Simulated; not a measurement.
Records of electronic-structure calculations.

## Lattice dynamics of ZnCu (Pm-3m)

The structure is cubic, space group Pm-3m (No. 221). The conventional cell has a = 2.908 Å, b = 2.908 Å, c = 2.908 Å, α = 90.00°, β = 90.00°, γ = 90.00°. Zn has 8 Cu at 2.52 Å nearest. Nearest to Cu lie 8 Zn at 2.52 Å. Farther neighbours are not listed.

```
method                                                  : DFT PBEsol, scalar-relativistic, plane waves, PAW
program                                                 : unnamed code
settings of one run                                     : cutoff 420 eV, 16×16×16 k-mesh, 4×4×4 q-mesh, Methfessel-Paxton occupations, smearing width 0.15 eV
cost                                                    : 2 runs, 8.7 min in all on 4 threads of Arm Neoverse V1, shared host (the runs of this entry)
notes                                                   : With no gap, or one that is small against the smearing, the frequencies hang on the k mesh and the smearing, most of all near Kohn anomalies. The phonon runs are without spin polarisation, although the cell has an odd electron count. These are harmonic frequencies at zero temperature: anharmonic shifts, linewidths and thermal expansion are left out.
space group (within 0.01 Å)                             : Pm-3m
volume per atom                                         : 12.3 Å³
electronic character                                    : no gap on this mesh
highest optical mode at the zone centre (no LO-TO term) : 211 cm⁻¹
lowest optical zone-centre mode                         : 211 cm⁻¹
lowest mode on the q mesh (acoustic modes at Γ apart)   : 19.8 cm⁻¹
highest frequency on the path or at a solved wavevector : 237 cm⁻¹
zero-point energy per atom                              : 27.6 meV
heat capacity at 300 K                                  : 23.8 J/(mol atoms K)
vibrational entropy at 300 K                            : 36.7 J/(mol atoms K)
Debye temperature (second moment)                       : 296 K
imaginary modes on the 4×4×4 q mesh                     : none
```

The structure is a minimum as far as tested: no mode is imaginary at the 10 irreducible wavevectors of the 4×4×4 mesh, and the softest away from the acoustic zeros lies at 20 cm⁻¹. The optical modes at Γ form one degenerate level at 211 cm⁻¹.

[Logs are printed without paths, hosts, clocks, repeated set-up lines and the standing remarks that a program may print on its own settings, such as how far it seeks lower states.]

[Hosts, paths, dates, database ids (printed as entryN), source tags and the programs' standing remarks are cut or masked in the printed files.]
